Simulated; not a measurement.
# PbF2 (Fluorocronite): convergence and level of theory in optics

Aim: to see which settings the spectrum of PbF2 (Fluorocronite) depends on, and what each costs. The cell comes from an older database entry, whose edges can differ from later determinations, mostly by under a per cent.

Calculated with an electronic-structure code; DFT, PBE, plane-wave PAW, default files, scalar-relativistic, independent-particle optical response without local fields.

The database entry behind the starting cell differs from later determinations by our own check (0.1 to 0.3 % short, probably kX units), so it need not match the best structure at ambient conditions.

## (1) Set-up

Symmetry: Fm-3m, No. 225, cubic system. Conventional cell: a = 5.927 Å, b = 5.927 Å, c = 5.927 Å, α = 90.00°, β = 90.00°, γ = 90.00°. Nearest to Pb lie 8 F at 2.57 Å. Nearest to F lie 4 Pb at 2.57 Å. Farther neighbours and most contacts between anions are not listed.

## (2) Spectrum

With the density converged, the vertical transitions are summed over the zone.

The input, input.yaml:

```yaml
crystal:
  lattice:
    - [0.0, 2.96366, 2.96366]
    - [2.96366, 0.0, 2.96366]
    - [2.96366, 2.96366, 0.0]
  atoms:
    - { symbol: Pb, position: [0.0, 0.0, 0.0] }
    - { symbol: F, position: [0.75, 0.75, 0.75] }
    - { symbol: F, position: [0.25, 0.25, 0.25] }
kpoints:
  mp_grid: { grid: [7, 7, 7] }
scf:
  occupations: { method: fixed }
hamiltonian:
  xc: pbe
  pseudopotentials: { kind: paw }
output:
  optics:
    e_range: [0, 22]
    de: 0.05
    sigma: 0.1
    nscf_kmesh: { grid: [10, 10, 10] }
    bands: { spectra_wanted_up_to: 22 }
```

Command:

```bash
$ dft run input.yaml --threads 4 --pin off --max-ram 8192MiB --backend cpu --events-out ev --progress --plain --runs-dir out
```

Numbers of over 12 decimals in the logs are rounded to 6 here.

Output:

```text
[...]
Crystal: 3 atoms, lattice volume = 52.061 Å³
Basis set: ecut = 420 eV, 965 PW (Γ)
Bands: 18, of which v1, the nominal top of the filled ones, is band 14 counted from 1 (13 counted from 0)
[...]
Space group: Fm-3m (ITA 225), of the structure as read, at distance tolerance 3.7e-5 Å
k-points: 20 of 343
[...]
preconditioner: auto → none  [insulator: Δε(μ)=4.460 eV  Ē_g=17.170 eV  n_scr=14 (ndim 8)  ℏωp=27.2 eV  f_vac=0.132  ε∞_Penn≈3.5]
[...]
SCF 1 converged in 9 iterations: F = -13524.695762 eV  dr2 = 2.98e-12
[...]
SCF converged after 9 iterations
Free energy (F): -13524.695762 eV
[...]
Fermi energy:    5.019579 eV
[...]
(head of the table of spectra)
# eps_inf(xx yy zz) = 3.721934 3.721934 3.721934
# eps_inf_bands = all
# eps_inf_summed_bands(xx yy zz) = 3.633322 3.633322 3.633322
# eps_inf_completed(xx yy zz) = 3.721934 3.721934 3.721934
# k_sum = mesh_cells
# eps2_relative_error = 0.0006
# eps_inf_relative_error = 0.0038
# f_sum_n_eff(xx yy zz) = 19.732429 19.732429 19.732429 of n_electrons = 28.000000
# f_sum_n_eff_momentum_only(xx yy zz) = 12.294439 12.294439 12.294439
# n_bands = 42
# n_bands_set_by = photon_energy
# valid_up_to_ev = 34.348248
# evaluated_top_ev = 61.150000
# all_electron_strengths = true
# band_completion = completed
# lanczos_steps = 7
# wanted_up_to_ev = 22.000000
# change_inside_cells = 0.0004 (estimated)
```

Elapsed: 6.6 s, on 4 threads of Arm Neoverse V2, shared host; peak memory 0.73 GiB; 24 s of CPU time.

Numbers from this step:

| Item | Value |
| --- | --- |
| electronic dielectric constant ε∞, mean over x, y and z (by symmetry where fewer were run) | 3.722 |
| absorption onset, first axis (α over 10⁴ cm⁻¹, or the direct gap if that lies higher) | 4.565 eV |
| main peak of Im epsilon, first axis | 7.835 eV |
| least direct gap on the mesh | 4.565 eV |
| bands summed | 42 |
| spectra valid up to | 34.35 eV |
| program's estimate of the k-sum error in Im epsilon | 0.06 % |
| electrons in the f-sum | 19.73 |

The Im ε, any direction has structure finer than the step of the table below, so its rows give means over 1 eV, whole bins alone (the curve runs from 0 to 22 eV). Peaks (eV: height): 5.4: 7.41, 7.2: 6.57, 7.8: 8.06, 9.4: 5.26, 10.9: 2.76, 13.1: 1.79, 19.6: 1.70.

Im ε, any direction against photon energy; means over each step:

```csv
photon energy (eV),"Im ε, any direction"
3,0
4,0.00275
5,3.00
6,3.48
7,4.60
8,4.92
9,2.50
10,2.37
11,1.76
12,0.775
13,1.37
14,0.917
15,0.302
16,0.691
17,1.48
18,1.30
19,1.31
20,1.04
21,0.732
```

## (3) Sum at the mesh points, 9×9×9

Without k·p interpolation the sum runs over the mesh points alone, as most programs do it; it is cheaper and noisier.

Edit input.yaml of step 2 so:

```diff
@@ -21,3 +21,4 @@
     sigma: 0.1
-    nscf_kmesh: { grid: [10, 10, 10] }
+    nscf_kmesh: { grid: [9, 9, 9] }
+    kdotp_interpolation: "off"
     bands: { spectra_wanted_up_to: 22 }
```

Output:

```text
[...]
Crystal: 3 atoms, lattice volume = 52.061 Å³
Basis set: ecut = 420 eV, 965 PW (Γ)
Bands: 18, of which v1, the nominal top of the filled ones, is band 14 counted from 1 (13 counted from 0)
[...]
k-points: 20 of 343
[...]
SCF 1 converged in 9 iterations: F = -13524.695762 eV  dr2 = 2.98e-12
[...]
SCF converged after 9 iterations
Free energy (F): -13524.695762 eV
[...]
Fermi energy:    5.019579 eV
[...]
(head of the table of spectra)
# eps_inf(xx yy zz) = 3.723833 3.723833 3.723833
# eps_inf_bands = all
# eps_inf_summed_bands(xx yy zz) = 3.635373 3.635373 3.635373
# eps_inf_completed(xx yy zz) = 3.723833 3.723833 3.723833
# k_sum = mesh_points (output.optics.kdotp_interpolation: off)
# eps_inf_relative_error = 0.0096
# f_sum_n_eff(xx yy zz) = 19.740355 19.740355 19.740355 of n_electrons = 28.000000
# f_sum_n_eff_momentum_only(xx yy zz) = 12.289850 12.289850 12.289850
# n_bands = 42
# n_bands_set_by = photon_energy
# valid_up_to_ev = 34.415448
# evaluated_top_ev = 61.150000
# all_electron_strengths = true
# band_completion = completed
# lanczos_steps = 7
# wanted_up_to_ev = 22.000000
```

Wall time 2.9 s (4 threads); peak memory 0.36 GiB; 9.6 s of CPU time.

Read-outs, printed or worked out from the files:

```
electronic dielectric constant ε∞, mean over x, y and z (by symmetry where fewer were run) : 3.724
centre of weight of the strongest loss peak in the window                                  : 14.21 eV
least direct gap on the mesh                                                               : 4.632 eV
spectra valid up to                                                                        : 34.42 eV
electrons in the f-sum                                                                     : 19.74
```

The sum runs over mesh points 0.20 Å⁻¹ apart with no interpolation, so peaks are partly noise of the mesh and static values carry its error.

The Im ε has structure finer than the step of the table below, so its rows give means over 0.5 eV, whole bins alone (the curve runs from 0 to 22 eV). Peaks (eV: height): base run 5.40: 7.41, 7.15: 6.57, 7.85: 8.06, 9.45: 5.26, 10.95: 2.76, 13.10: 1.79, 19.60: 1.70; sum at the mesh points, 9×9×9 5.35: 8.85, 5.65: 5.98, 6.35: 5.21, 6.85: 6.47, 7.50: 4.97, 7.80: 7.98, 9.40: 5.73.

The runs together. Im ε against photon energy; means over each step:

```csv
photon energy (eV),base run,"sum at the mesh points, 9×9×9"
4.0,0,0
4.5,0.249,0.250
5.0,2.34,2.20
5.5,6.26,6.36
6.0,2.49,2.44
6.5,3.51,3.13
7.0,5.22,5.65
7.5,4.21,4.34
8.0,6.11,6.05
8.5,2.49,2.53
9.0,1.85,1.77
9.5,4.32,4.30
10.0,1.83,1.78
10.5,1.48,1.57
11.0,2.21,2.24
11.5,1.16,1.15
12.0,0.745,0.776
12.5,0.813,0.808
13.0,1.60,1.57
13.5,1.19,1.10
14.0,1.04,1.16
14.5,0.434,0.404
15.0,0.301,0.293
15.5,0.250,0.256
16.0,0.707,0.635
16.5,1.22,1.31
17.0,1.52,1.48
17.5,1.47,1.56
18.0,1.26,1.23
18.5,1.19,1.17
19.0,1.31,1.34
19.5,1.56,1.57
20.0,1.00,0.980
20.5,0.520,0.495
21.0,0.630,0.656
21.5,1.33,1.28
```

ε∞ stays at 3.72 and the least direct gap goes from 4.57 to 4.63 eV, in 44 % of the base run's time.

## (4) Norm-conserving files

Against step 2, at the same geometry, the potentials and the cutoff change.

Another family of potentials for the same physics.

This step: DFT, PBE, plane waves, norm-conserving files, scalar-relativistic, independent-particle optical response without local fields.

input.yaml, the sections that differ from step 3:

```yaml
hamiltonian:
  xc: pbe
  pseudopotentials: { kind: nc }
output:
  optics:
    e_range: [0, 22]
    de: 0.05
    sigma: 0.1
    nscf_kmesh: { grid: [10, 10, 10] }
    bands: { spectra_wanted_up_to: 22 }
# crystal, kpoints, scf: as in step 3
```

The cutoff isn't typed and follows the default for these files.

Output:

```text
[...]
Crystal: 3 atoms, lattice volume = 52.061 Å³
Basis set: ecut = 1320 eV, 5769 PW (Γ)
Bands: 18, of which v1, the nominal top of the filled ones, is band 14 counted from 1 (13 counted from 0)
[...]
k-points: 20 of 343
[...]
SCF 1 converged in 7 iterations: F = -3623.453563 eV  dr2 = 3.15e-8
[...]
SCF converged after 7 iterations
Free energy (F): -3623.453563 eV
[...]
Fermi energy:    5.254247 eV
[...]
(head of the table of spectra)
# eps_inf(xx yy zz) = 3.728581 3.728581 3.728581
# eps_inf_bands = all
# eps_inf_summed_bands(xx yy zz) = 3.639972 3.639972 3.639972
# eps_inf_completed(xx yy zz) = 3.728581 3.728581 3.728581
# k_sum = mesh_cells
# eps2_relative_error = 0.0008
# eps_inf_relative_error = 0.0039
# f_sum_n_eff(xx yy zz) = 20.439260 20.439260 20.439260 of n_electrons = 28.000000
# f_sum_n_eff_momentum_only(xx yy zz) = 20.759490 20.759490 20.759490
# n_bands = 43
# n_bands_set_by = photon_energy
# valid_up_to_ev = 34.583978
# evaluated_top_ev = 62.250000
# band_completion = completed
# lanczos_steps = 14
# wanted_up_to_ev = 22.000000
# change_inside_cells = 0.0003 (estimated)
```

The job ended after 23 s (4 threads; peak memory 1.1 GiB).

Read-outs, printed or worked out from the files:

| Item | Value |
| --- | --- |
| electronic dielectric constant ε∞, mean over x, y and z (by symmetry where fewer were run) | 3.729 |
| absorption onset, first axis (α over 10⁴ cm⁻¹, or the direct gap if that lies higher) | 4.566 eV |
| main peak of Im epsilon, first axis | 7.840 eV |
| least direct gap on the mesh | 4.566 eV |
| bands summed | 43 |
| spectra valid up to | 34.58 eV |
| program's estimate of the k-sum error in Im epsilon | 0.08 % |
| electrons in the f-sum | 20.44 |

The Im ε has structure finer than the step of the table below, so its rows give means over 0.5 eV, whole bins alone (the curve runs from 0 to 22 eV). Peaks (eV: height): base run 5.40: 7.41, 7.15: 6.57, 7.85: 8.06, 9.45: 5.26, 10.95: 2.76, 13.10: 1.79, 19.60: 1.70; norm-conserving files 5.40: 7.39, 7.15: 6.53, 7.85: 8.06, 9.45: 5.26, 11.00: 2.76, 13.10: 1.79, 19.60: 1.72.

The runs together. The Im ε by photon energy; means over each step:

```csv
photon energy (eV),base run,norm-conserving files
4.0,0,0
4.5,0.249,0.247
5.0,2.34,2.33
5.5,6.26,6.24
6.0,2.49,2.50
6.5,3.51,3.50
7.0,5.22,5.22
7.5,4.21,4.13
8.0,6.11,6.15
8.5,2.49,2.48
9.0,1.85,1.85
9.5,4.32,4.31
10.0,1.83,1.83
10.5,1.48,1.48
11.0,2.21,2.20
11.5,1.16,1.17
12.0,0.745,0.747
12.5,0.813,0.808
13.0,1.60,1.60
13.5,1.19,1.19
14.0,1.04,1.04
14.5,0.434,0.435
15.0,0.301,0.299
15.5,0.250,0.251
16.0,0.707,0.715
16.5,1.22,1.23
17.0,1.52,1.51
17.5,1.47,1.46
18.0,1.26,1.26
18.5,1.19,1.19
19.0,1.31,1.31
19.5,1.56,1.56
20.0,1.00,1.01
20.5,0.520,0.521
21.0,0.630,0.633
21.5,1.33,1.35
```

ε∞ hardly moves (3.722 to 3.729), the least direct gap stays at 4.57 eV, the onset stays at 4.57 eV and the main peak hardly moves (7.835 to 7.840 eV), at 3.5 times the base run's time.

## (5) All-electron LAPW

The same functional with all electrons and no frozen core.

This step: DFT, PBE, all-electron LAPW, scalar-relativistic, independent-particle optical response without local fields.

Edit input.yaml of step 4 so:

```diff
@@ -15,3 +15,3 @@
   xc: pbe
-  pseudopotentials: { kind: nc }
+  pseudopotentials: { kind: all_electron, lapw: {} }
 output:
```

Output:

```text
[...]
Crystal: 3 atoms, lattice volume = 52.061 Å³
Basis set: ecut = 302.301043 eV, 609 PW (Γ), exchange–correlation at level 2
Bands: 36, of which v1, the nominal top of the filled ones, is band 30 counted from 1 (29 counted from 0)
[...]
k-points: 20 of 343
[...]
SCF 1 converged in 10 iterations: F = -573505.723510 eV  dr2 = 8.88e-13
[...]
SCF converged after 10 iterations
Free energy (F): -573505.723510 eV
[...]
Fermi energy:    7.754902 eV
[...]
(head of the table of spectra)
# eps_inf(xx yy zz) = 3.682143 3.682143 3.682143
# eps_inf_bands = summed_not_served
# eps_inf_summed_bands(xx yy zz) = 3.682143 3.682143 3.682143
# eps_inf_relative_error = 0.0076
# f_sum_n_eff(xx yy zz) = 24.664516 24.664516 24.664516 of n_electrons = 60.000000
# n_bands = 71
# n_bands_set_by = photon_energy
# valid_up_to_ev = 45.846274
# evaluated_top_ev = 442.650000
```

It took 18 s on 4 threads; peak memory 0.54 GiB; 71 s of CPU time.

This step gave:

| Property | Result |
| --- | --- |
| electronic dielectric constant ε∞, mean over x, y and z (by symmetry where fewer were run) | 3.682 |
| centre of weight of the strongest loss peak in the window | 14.30 eV |
| least direct gap on the mesh | 4.559 eV |
| bands summed | 71 |
| spectra valid up to | 45.85 eV |
| electrons in the f-sum | 24.66 |

The sum runs over mesh points 0.18 Å⁻¹ apart with no interpolation, so peaks are partly noise of the mesh and static values carry its error.

The Im ε has structure finer than the step of the table below, so its rows give means over 1 eV, whole bins alone (the curve runs from 0 to 22 eV). Peaks (eV: height): base run 5.4: 7.41, 7.2: 6.57, 7.8: 8.06, 9.4: 5.26, 10.9: 2.76, 13.1: 1.79, 19.6: 1.70; all-electron LAPW 5.5: 7.51, 6.7: 4.63, 7.1: 6.94, 7.8: 8.10, 9.4: 5.62, 11.0: 2.68, 17.5: 1.78.

The runs together. The Im ε by photon energy; means over each step:

```csv
photon energy (eV),base run,all-electron LAPW
3,0,0
4,0.00275,0.00491
5,3.00,3.01
6,3.48,3.50
7,4.60,4.58
8,4.92,4.96
9,2.50,2.49
10,2.37,2.34
11,1.76,1.78
12,0.775,0.768
13,1.37,1.38
14,0.917,0.900
15,0.302,0.306
16,0.691,0.675
17,1.48,1.49
18,1.30,1.30
19,1.31,1.30
20,1.04,1.04
21,0.732,0.745
```

ε∞ goes from 3.72 to 3.68 and the least direct gap hardly moves (4.565 to 4.559 eV), at 2.8 times the base run's time. This run lacks the estimate for the higher bands; the summed bands alone gave 3.63 in the other. Part of this change is the error of a sum at mesh points without interpolation, not the method.

## (6) Runs side by side

Times are for 4 threads of Arm Neoverse V2, shared host. The runs compared:

```csv
no.,run,"electronic dielectric constant ε∞, mean over x, y and z (by symmetry where fewer were run)",least direct gap on the mesh (eV),time,memory (GiB)
1,spectrum,3.722,4.565,6.6 s,0.73
2,"sum at the mesh points, 9×9×9 (k not converged)",3.724,4.632,2.9 s,0.36
3,norm-conserving files,3.729,4.566,23 s,1.1
4,all-electron LAPW (k not converged),3.682,4.559,18 s,0.54
```

## (7) Results

```json
{"electronic dielectric constant ε∞, mean over x, y and z (by symmetry where fewer were run) (independent particles)": "3.72", "absorption onset, first axis (α over 10⁴ cm⁻¹, or the direct gap if that lies higher)": "4.57 eV", "main peak of Im epsilon, first axis": "7.83 eV"}
```

**Reading.** ε∞ moves most in “all-electron LAPW, against the summed bands alone” (+1 %, partly through the sum over k). It changes by under 1 % in “norm-conserving files” and “sum at the mesh points, 9×9×9”. Lines 0.1 eV wide carry a tail of absorption under the direct gap, past the threshold already at 4.52 eV. Excitons and phonon-assisted transitions are missing, and so are local fields; PBE gaps are as a rule too small, which pulls the onset down and ε∞ up, while the missing spin-orbit coupling works the other way with such heavy atoms. In the base run ε includes the program's bounded estimate of what the bands above those summed add. Spin-orbit coupling is left out although heavy atoms are present.

[Logs are printed without paths, hosts, clocks, repeated set-up lines and the standing remarks that a program may print on its own settings, such as how far it seeks lower states.]

[Hosts, paths, dates, database ids (printed as entryN), source tags and the programs' standing remarks are cut or masked in the printed files.]
